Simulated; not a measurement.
# MgH2 (Pbcn): Si_Mg, q = 0

How does the lattice of MgH2 (Pbcn) respond to Si_Mg at charge 0, and which states lie at the filling edge? The model is a cell of 96 host atoms with 1 Mg taken out and 1 Si put in.

Program: an electronic-structure code. Level of theory: plane-wave PAW DFT, PBEsol; relaxation and single points of a defect supercell. Results are calculated unless marked as measured.

### 1. The starting structure

The cell holds 96 atoms: 31 Mg, 64 H and 1 Si. Its edges and angles: a = 8.952 Å, b = 10.787 Å, c = 9.789 Å, α = 90.0°, β = 90.0°, γ = 90.0°. It derives from MgH2 (space group Pbcn). Nearest the centre at fractional (0.500, 0.665, 0.375): Si76 at 0.00 Å, H33 at 1.90 Å, H84 at 1.90 Å, H35 at 1.94 Å, H94 at 1.94 Å, H31 at 1.99 Å, H78 at 1.99 Å, Mg86 at 3.06 Å.

Known beforehand: the electronic dielectric constant, (4.23, 4.33, 4.34), and the static one, (11.82, 11.40, 11.83), from a response run on this crystal (DFPT, PBEsol) at that run's own cell.

The cell's shortest repeat is 9.0 Å.

### 2. Geometry, PBEsol

Random displacements of about 0.05 Å break the site symmetry at the start, so that the relaxation can reach a distorted minimum if there is one. Forces are taken at one point at (¼, ¼, ¼).

Contents of q0.relax/input.yaml:

```yaml
crystal:
  lattice:
    - [8.95206302, 0.0, 0.0]
    - [0.0, 10.78733776, 0.0]
    - [0.0, 0.0, 9.78929049]
  atoms:
    - { symbol: Mg, position: [0.25, 0.41523406, 0.375] }
    - { symbol: Mg, position: [0.0, 0.33476594, 0.125] }
[... 2 atom lines left out ...]
    - { symbol: H, position: [0.36499793, 0.4469636, 0.21055013] }
[... 1 atom line left out ...]
    - { symbol: H, position: [0.38500207, 0.3030364, 0.46055013] }
[... 1 atom line left out ...]
    - { symbol: H, position: [0.36499793, 0.0530364, 0.46055013] }
[... 7 atom lines left out ...]
    - { symbol: H, position: [0.36499793, 0.4469636, 0.71055013] }
[... 2 atom lines left out ...]
    - { symbol: H, position: [0.13500207, 0.4469636, 0.53944987] }
[... 4 atom lines left out ...]
    - { symbol: Mg, position: [0.25, 0.91523406, 0.375] }
[... 1 atom line left out ...]
    - { symbol: Mg, position: [0.25, 0.58476594, 0.125] }
    - { symbol: Mg, position: [0.0, 0.66523406, 0.375] }
    - { symbol: H, position: [0.36499793, 0.9469636, 0.21055013] }
    - { symbol: H, position: [0.11499793, 0.8030364, 0.28944987] }
    - { symbol: H, position: [0.38500207, 0.8030364, 0.46055013] }
[... 1 atom line left out ...]
    - { symbol: H, position: [0.36499793, 0.5530364, 0.46055013] }
[... 1 atom line left out ...]
    - { symbol: H, position: [0.38500207, 0.6969636, 0.21055013] }
    - { symbol: H, position: [0.13500207, 0.5530364, 0.28944987] }
[... 2 atom lines left out ...]
    - { symbol: Mg, position: [0.25, 0.58476594, 0.625] }
[... 1 atom line left out ...]
    - { symbol: H, position: [0.36499793, 0.9469636, 0.71055013] }
[... 1 atom line left out ...]
    - { symbol: H, position: [0.38500207, 0.8030364, 0.96055013] }
[... 1 atom line left out ...]
    - { symbol: H, position: [0.36499793, 0.5530364, 0.96055013] }
    - { symbol: H, position: [0.11499793, 0.6969636, 0.53944987] }
    - { symbol: H, position: [0.38500207, 0.6969636, 0.71055013] }
[... 1 atom line left out ...]
    - { symbol: Mg, position: [0.75, 0.41523406, 0.375] }
    - { symbol: Mg, position: [0.5, 0.33476594, 0.125] }
[... 2 atom lines left out ...]
    - { symbol: H, position: [0.86499793, 0.4469636, 0.21055013] }
    - { symbol: H, position: [0.61499793, 0.3030364, 0.28944987] }
[... 1 atom line left out ...]
    - { symbol: H, position: [0.63500207, 0.4469636, 0.03944987] }
[... 3 atom lines left out ...]
    - { symbol: H, position: [0.63500207, 0.0530364, 0.28944987] }
[... 1 atom line left out ...]
    - { symbol: Mg, position: [0.5, 0.33476594, 0.625] }
[... 5 atom lines left out ...]
    - { symbol: H, position: [0.63500207, 0.4469636, 0.53944987] }
[... 4 atom lines left out ...]
    - { symbol: Mg, position: [0.75, 0.91523406, 0.375] }
    - { symbol: Mg, position: [0.5, 0.83476594, 0.125] }
    - { symbol: Mg, position: [0.75, 0.58476594, 0.125] }
    - { symbol: Si, position: [0.5, 0.66523406, 0.375] }
[... 1 atom line left out ...]
    - { symbol: H, position: [0.61499793, 0.8030364, 0.28944987] }
    - { symbol: H, position: [0.88500207, 0.8030364, 0.46055013] }
[... 1 atom line left out ...]
    - { symbol: H, position: [0.86499793, 0.5530364, 0.46055013] }
    - { symbol: H, position: [0.61499793, 0.6969636, 0.03944987] }
    - { symbol: H, position: [0.88500207, 0.6969636, 0.21055013] }
    - { symbol: H, position: [0.63500207, 0.5530364, 0.28944987] }
[... 1 atom line left out ...]
    - { symbol: Mg, position: [0.5, 0.83476594, 0.625] }
    - { symbol: Mg, position: [0.75, 0.58476594, 0.625] }
[... 2 atom lines left out ...]
    - { symbol: H, position: [0.61499793, 0.8030364, 0.78944987] }
[... 1 atom line left out ...]
    - { symbol: H, position: [0.63500207, 0.9469636, 0.53944987] }
[... 1 atom line left out ...]
    - { symbol: H, position: [0.61499793, 0.6969636, 0.53944987] }
[... 1 atom line left out ...]
    - { symbol: H, position: [0.63500207, 0.5530364, 0.78944987] }
  host:
    repeats: [2, 2, 2]
    atoms:
      - { symbol: Mg, position: [0.5, 0.83046813, 0.75] }
      - { symbol: Mg, position: [0.0, 0.66953187, 0.25] }
      # ... 10 more atoms of the perfect host
basis:
  ecutwfc: 420
  xc_grid: 2
hamiltonian:
  xc: pbesol
kpoints:
  mp_grid: { grid: [1, 1, 1], shift: [0.25, 0.25, 0.25] }
scf:
  occupations: { method: fixed }
  max_iter: 60
output:
  forces: true
  charged_corrections:
    epsilon: [4.23, 4.33, 4.34]
    static_epsilon: [11.82, 11.4, 11.83]
    defect_position: [0.5, 0.665234, 0.375]
relax:
  f_tol: 0.02
  max_steps: 80
  random_displacement: { amplitude: 0.05, seed: 609 }
checkpoint:
  write: "../q0.relax.run"
  compress: false
  write_wavefunctions: true
  write_every: 100000
```

On the command line:

```console
> dft run input.yaml --threads 4 --pin off --max-ram 7536MiB --backend cpu --events-out ev --progress --plain --runs-dir out
```

Numbers of over 12 decimals in the logs are rounded to 6 here.

The log of the run:

```text
[... repeated set-up lines and file paths are left out, and long positions are rounded to six places ...]
Engine: dft, aarch64-unknown-linux-gnu
Pseudopotentials: kind: paw
Pseudopotential: Mg, paw, valence charge 10, recommended cutoff 420 eV (normal), Mg.paw
Pseudopotential: H, paw, valence charge 1, recommended cutoff 420 eV (normal), H.paw
Pseudopotential: Si, paw, valence charge 4, recommended cutoff 420 eV (normal), Si.paw
Functional definition: PBEsol
  exchange = pbesol_x
  correlation = pbesol_c
Crystal: 96 atoms, lattice volume = 945.341 Å³
Basis set: ecut = 420 eV, 18469 PW (Γ), exchange–correlation on 120×150×144 points (8 copies of the dense FFT grid, shifted against one another)
Bands: 285, of which v1, the nominal top of the filled ones, is band 189 counted from 1 (188 counted from 0)
Symmetry: 1 space group operations
k-points: 1
Non-local potential: Mg, projectors of the file, l = 0: 3, l = 1: 2, l = 2: 1
Non-local potential: H, projectors of the file, l = 0: 2, l = 1: 1
Non-local potential: Si, projectors of the file, l = 0: 2, l = 1: 2, l = 2: 2
PAW form: soft (Blöchl's): semilocal exchange-correlation on the pseudo side does not see the compensation charge
PAW frozen core: Mg, regenerated for the run's functional, and the local potential with it (the file was generated under x = pbe(κ = 0.804, μ = 0.219515), c = pbe(β = 0.066725))
PAW frozen core: Si, regenerated for the run's functional, and the local potential with it (the file was generated under x = pbe(κ = 0.804, μ = 0.219515), c = pbe(β = 0.066725))
PAW one-centre angular grid: Mg, 110 points (default); XC on 64 Gauss nodes
PAW one-centre angular grid: H, 110 points (default); XC on 64 Gauss nodes
PAW one-centre angular grid: Si, 110 points (default); XC on 64 Gauss nodes
Initial density: superposition of atomic densities (neutral atoms: chi_scale 0, normalization atom), corrected by the library's trained network
Initial wavefunctions: pseudopotential atomic-orbital guess
Functional: x = pbesol(κ = 0.804, μ = 0.123457), c = pbesol(β = 0.046)
SCF iter   1: F=—  HF=-60910.701836 eV  |F-HF|=—  |Δ(HF+E_count)|=         —  Δρ=7.95e-3  dr2=5.82e-1  ethr=1.77e-3  ⟨swp⟩=5.0  Hψ=791  notcnv=0  defer=92
preconditioner: auto → Resta (q_TF=auto, 2.342 Å⁻¹)  ε∞=2.6  [insulator: Δε(μ)=1.960 eV  Ē_g=10.746 eV  n_scr=208 (ndim 8)  ℏωp=13.8 eV  f_vac=0.000  ε∞_Penn≈2.6]
SCF iter   2: F=—  HF=-60910.546210 eV  |F-HF|=—  |Δ(HF+E_count)|=   1.56e-1  Δρ=3.73e-3  dr2=1.16e-1  ethr=1.54e-4  ⟨swp⟩=3.0  Hψ=298  notcnv=0  defer=94
SCF iter   3: F=—  HF=-60910.512169 eV  |F-HF|=—  |Δ(HF+E_count)|=   3.40e-2  Δρ=4.44e-4  dr2=2.41e-3  ethr=3.08e-5  ⟨swp⟩=3.0  Hψ=262  notcnv=0  defer=94
SCF iter   4: F=—  HF=-60910.512327 eV  |F-HF|=—  |Δ(HF+E_count)|=   1.58e-4  Δρ=1.56e-4  dr2=2.12e-4  ethr=6.37e-7  ⟨swp⟩=2.0  Hψ=352  notcnv=0  defer=94
SCF iter   5: F=—  HF=-60910.512423 eV  |F-HF|=—  |Δ(HF+E_count)|=   9.59e-5  Δρ=3.29e-5  dr2=2.72e-5  ethr=5.61e-8  ⟨swp⟩=2.0  Hψ=258  notcnv=0  defer=94
SCF iter   6: F=-60910.512423 eV  HF=-60910.512422 eV  |F-HF|=2.11e-7  |Δ(HF+E_count)|=   4.32e-7  Δρ=7.75e-6  dr2=7.22e-7  ethr=2.65e-9  ⟨swp⟩=5.0  Hψ=716  notcnv=0
SCF 1 converged in 6 iterations: F = -60910.512423 eV  dr2 = 7.22e-7
  greatest PAW one-centre occupation: 1.000 electrons in one spin orbital (limit 2), on the Mg atom at site 87 (counted from 0), in its partial waves of l = 0
relax step   1: F+E_penalty+E_count = -60910.51242259 eV  Δ(F+E_penalty+E_count) = +0.000e0 eV  max|allowed force component| = 4.590e-1 eV/Å  Δτ_max = 0.0000 Å  (6 SCF iters, dr2 threshold 1.00e-5 eV, accepted)
[... the SCF cycles and remarks between the steps are left out from here to the last step ...]
relax step   2: F+E_penalty+E_count = -60910.94736252 eV  Δ(F+E_penalty+E_count) = -4.349e-1 eV  max|allowed force component| = 2.167e-1 eV/Å  Δτ_max = 0.1606 Å  (6 SCF iters, dr2 threshold 1.32e-5 eV, accepted)
relax step   3: F+E_penalty+E_count = -60911.15238034 eV  Δ(F+E_penalty+E_count) = -2.050e-1 eV  max|allowed force component| = 2.163e-1 eV/Å  Δτ_max = 0.0684 Å  (5 SCF iters, dr2 threshold 2.94e-6 eV, accepted)
relax step   4: F+E_penalty+E_count = -60911.17509735 eV  Δ(F+E_penalty+E_count) = -2.272e-2 eV  max|allowed force component| = 5.987e-2 eV/Å  Δτ_max = 0.0308 Å  (4 SCF iters, dr2 threshold 1.04e-5 eV, accepted)
relax step   5: F+E_penalty+E_count = -60911.18185435 eV  Δ(F+E_penalty+E_count) = -6.757e-3 eV  max|allowed force component| = 1.344e-1 eV/Å  Δτ_max = 0.0832 Å  (6 SCF iters, accepted)
relax step   6: F+E_penalty+E_count = -60911.18519474 eV  Δ(F+E_penalty+E_count) = -3.340e-3 eV  max|allowed force component| = 6.476e-2 eV/Å  Δτ_max = 0.0237 Å  (4 SCF iters, dr2 threshold 1.38e-6 eV, accepted)
relax step   7: F+E_penalty+E_count = -60911.18311534 eV  Δ(F+E_penalty+E_count) = +2.079e-3 eV  max|allowed force component| = 4.413e-2 eV/Å  Δτ_max = 0.1143 Å  (5 SCF iters, dr2 threshold 9.74e-7 eV, rejected (line search))
SCF iter   1: F=—  HF=-60911.195766 eV  |F-HF|=—  |Δ(HF+E_count)|=         —  Δρ=1.98e-3  dr2=3.50e-2  ethr=9.28e-5  ⟨swp⟩=5.0  Hψ=432  notcnv=0  defer=94
SCF iter   2: F=—  HF=-60911.188539 eV  |F-HF|=—  |Δ(HF+E_count)|=   7.23e-3  Δρ=1.04e-3  dr2=8.76e-3  ethr=9.27e-6  ⟨swp⟩=2.0  Hψ=296  notcnv=0  defer=94
SCF iter   3: F=—  HF=-60911.186190 eV  |F-HF|=—  |Δ(HF+E_count)|=   2.35e-3  Δρ=1.08e-4  dr2=1.88e-4  ethr=2.32e-6  ⟨swp⟩=2.0  Hψ=262  notcnv=0  defer=93
SCF iter   4: F=—  HF=-60911.186161 eV  |F-HF|=—  |Δ(HF+E_count)|=   2.92e-5  Δρ=2.81e-5  dr2=5.75e-6  ethr=4.97e-8  ⟨swp⟩=2.0  Hψ=243  notcnv=0  defer=90
SCF iter   5: F=—  HF=-60911.186286 eV  |F-HF|=—  |Δ(HF+E_count)|=   1.25e-4  Δρ=4.56e-6  dr2=1.87e-7  ethr=1.52e-9  ⟨swp⟩=2.0  Hψ=260  notcnv=0  defer=90
SCF iter   6: F=-60911.186286 eV  HF=-60911.186286 eV  |F-HF|=4.84e-9  |Δ(HF+E_count)|=   1.05e-7  Δρ=8.88e-7  dr2=1.39e-8  ethr=2.65e-11  ⟨swp⟩=4.0  Hψ=732  notcnv=0
SCF 8 converged in 6 iterations: F = -60911.186286 eV  dr2 = 1.39e-8
relax step   8: F+E_penalty+E_count = -60911.18628581 eV  Δ(F+E_penalty+E_count) = -1.091e-3 eV  max|allowed force component| = 1.203e-2 eV/Å  Δτ_max = 0.0352 Å  (6 SCF iters, accepted)
NSCF: frozen V_eff on 1 k-points
the band table was solved once a step of the walk had ended and its energy, with any forces and stress, was formed, with the checks that follow a solve (1332 applications of the Hamiltonian). They found nothing against the state; [...]
SCF converged after 6 iterations
Free energy (F): -60911.186286 eV
Harris-Foulkes:  -60911.186286 eV  (|F-HF|=4.84e-9)
Internal energy: -60911.186286 eV  (E = F + TS)
E sigma→0 (E₀):  -60911.186286 eV
Fermi energy:    4.421470 eV
--- Per-component energies (eV) ---
  E_band       = -11501.676295
  E_kinetic    = 3272.067127
  E_local      = -53191.116490  (includes V_loc(G=0)·N_el)
  E_nonlocal   = 3086.105473
  E_hartree    = 19070.956328
  E_xc         = -1521.225509
  E_vxc        = -1952.892370  (∫ρ·V_xc dr)
  E_paw        = -9239.670541  (= ΣΔE_a)
  E_vpaw       = -857.674375  (= ΣTr[D̂ρ^β])
  E_aug_tail   = -0.078726  (compensation charges beyond the density's cutoff)
  E_ewald      = -22390.080239
  E_core_change = 1.856291  (= ΣΔE_core)
  E_smearing   = -0.000000  (= −TS)
  E_closure    = 0.000000  (closes the sum)
  Σ components = -60911.186286   (vs F -60911.186286, Δ=0.00e0)
--- Forces (eV/Å), atoms counted from 1 ---
  atom   1  Mg     0.00349926     0.00509652     0.00481497
  atom   2  Mg    -0.00010714    -0.00129754     0.00242439
  [... 28 atoms left out ...]
  atom  31  H      0.00212160     0.00272620     0.00093346
  [... 1 atom left out ...]
  atom  33  H     -0.00926641    -0.01046649     0.00467388
  [... 1 atom left out ...]
  atom  35  H     -0.00293143    -0.00115374    -0.00086478
  [... 32 atoms left out ...]
  atom  68  H      0.00087548     0.00295550    -0.00123947
  [... 5 atoms left out ...]
  atom  74  Mg     0.00202764    -0.00058660    -0.00274666
  [... 1 atom left out ...]
  atom  76  Si     0.01086487     0.00088252    -0.01203267
  [... 1 atom left out ...]
  atom  78  H     -0.00127477    -0.00016655     0.00412942
  [... 5 atoms left out ...]
  atom  84  H      0.00084171    -0.00203959     0.00284322
  [... 1 atom left out ...]
  atom  86  Mg     0.00039507    -0.00299128     0.00211421
  [... 7 atoms left out ...]
  atom  94  H      0.00067386     0.00304046    -0.00131524
  [... 2 atoms left out ...]
  max |Σ_I F_I| component: 2.00e-5 eV/Å
--- Band table (eV) ---
  k-point 0: bands = ["-71.2740", "-71.2504", "-71.2467", "-71.1701", [... 277 left out ...] "13.1481", "13.2198", "13.2953", "13.3778"]
--- Relaxed structure (8 steps of the walk, 7 accepted, 0 SCFs on fresh bases) ---
  F+E_penalty+E_count = -60911.18628581 eV   max|allowed force component| = 1.203e-2 eV/Å
  atoms:
    - { symbol: Mg, position: [0.250798, 0.419199, 0.380753] }
    - { symbol: Mg, position: [0.001831, 0.333948, 0.125474] }
    [... 28 atoms left out ...]
    - { symbol: H, position: [0.391904, 0.787559, 0.448892] }
    [... 1 atom left out ...]
    - { symbol: H, position: [0.367931, 0.552708, 0.476707] }
    [... 1 atom left out ...]
    - { symbol: H, position: [0.390484, 0.699744, 0.211764] }
    [... 32 atoms left out ...]
    - { symbol: H, position: [0.635188, 0.447285, 0.535922] }
    [... 5 atoms left out ...]
    - { symbol: Mg, position: [0.497139, 0.835760, 0.120497] }
    [... 1 atom left out ...]
    - { symbol: Si, position: [0.497227, 0.667667, 0.374889] }
    [... 1 atom left out ...]
    - { symbol: H, position: [0.602230, 0.788631, 0.302839] }
    [... 5 atoms left out ...]
    - { symbol: H, position: [0.638439, 0.556628, 0.281749] }
    [... 1 atom left out ...]
    - { symbol: Mg, position: [0.499051, 0.834452, 0.628774] }
    [... 7 atoms left out ...]
    - { symbol: H, position: [0.601227, 0.691569, 0.530188] }
    [... 2 atoms left out ...]
```

The job ended after 71 s (4 threads of Arm Neoverse V1, shared host; peak memory 1.7 GiB).

The steps of the relaxation:

| step | energy less that of the first step (eV) | largest force component (eV/Å) |
| --- | --- | --- |
| 1 | 0.0000 | 0.4590 |
| 2 | -0.4349 | 0.2167 |
| 3 | -0.6400 | 0.2163 |
| 4 | -0.6627 | 0.0599 |
| 5 | -0.6694 | 0.1344 |
| 6 | -0.6728 | 0.0648 |
| 7 | -0.6707 | 0.0441 |
| 8 | -0.6739 | 0.0120 |

Relaxation step 7 was tried and not accepted.

The atoms that moved most (Å, from the sites as typed, ahead of the random displacement, the mean shift of all atoms taken out):

| atom | dx | dy | dz | length |
| --- | --- | --- | --- | --- |
| H78 | -0.112 | -0.155 | 0.127 | 0.230 |
| H31 | 0.064 | -0.167 | -0.119 | 0.215 |
| H94 | -0.121 | -0.058 | -0.095 | 0.165 |
| H33 | 0.029 | -0.004 | 0.154 | 0.156 |
| H84 | 0.033 | 0.039 | -0.080 | 0.095 |
| H36 | 0.056 | 0.053 | 0.042 | 0.088 |
| H47 | -0.047 | 0.037 | 0.061 | 0.085 |
| H5 | 0.031 | 0.043 | 0.052 | 0.074 |

The largest force component ends at 0.0120 eV/Å, within the tolerance of 0.02 eV/Å. The energy fell by 0.67 eV, counted from the randomly displaced start.

Neighbours of Si76 at the end:

| atom | distance (Å) |
| --- | --- |
| H78 | 1.756 |
| H31 | 1.757 |
| H94 | 1.801 |
| H35 | 1.893 |
| H84 | 1.966 |
| H33 | 1.967 |
| H5 | 3.035 |
| Mg86 | 3.068 |
| Mg74 | 3.081 |
| H68 | 3.108 |

(Continued in part 2 of 2.)

[Logs are printed without paths, hosts, clocks, repeated set-up lines and the standing remarks that a program may print on its own settings, such as how far it seeks lower states.]

[Hosts, paths, dates, database ids (printed as entryN), source tags and the programs' standing remarks are cut or masked in the printed files.]

[A defect's name tells the site on which it was built; relaxed atoms can leave that site.]

[For some hosts the program warned that the k-mesh of the response run may be too coarse for force constants and the static dielectric constant; such warnings are not shown here.]
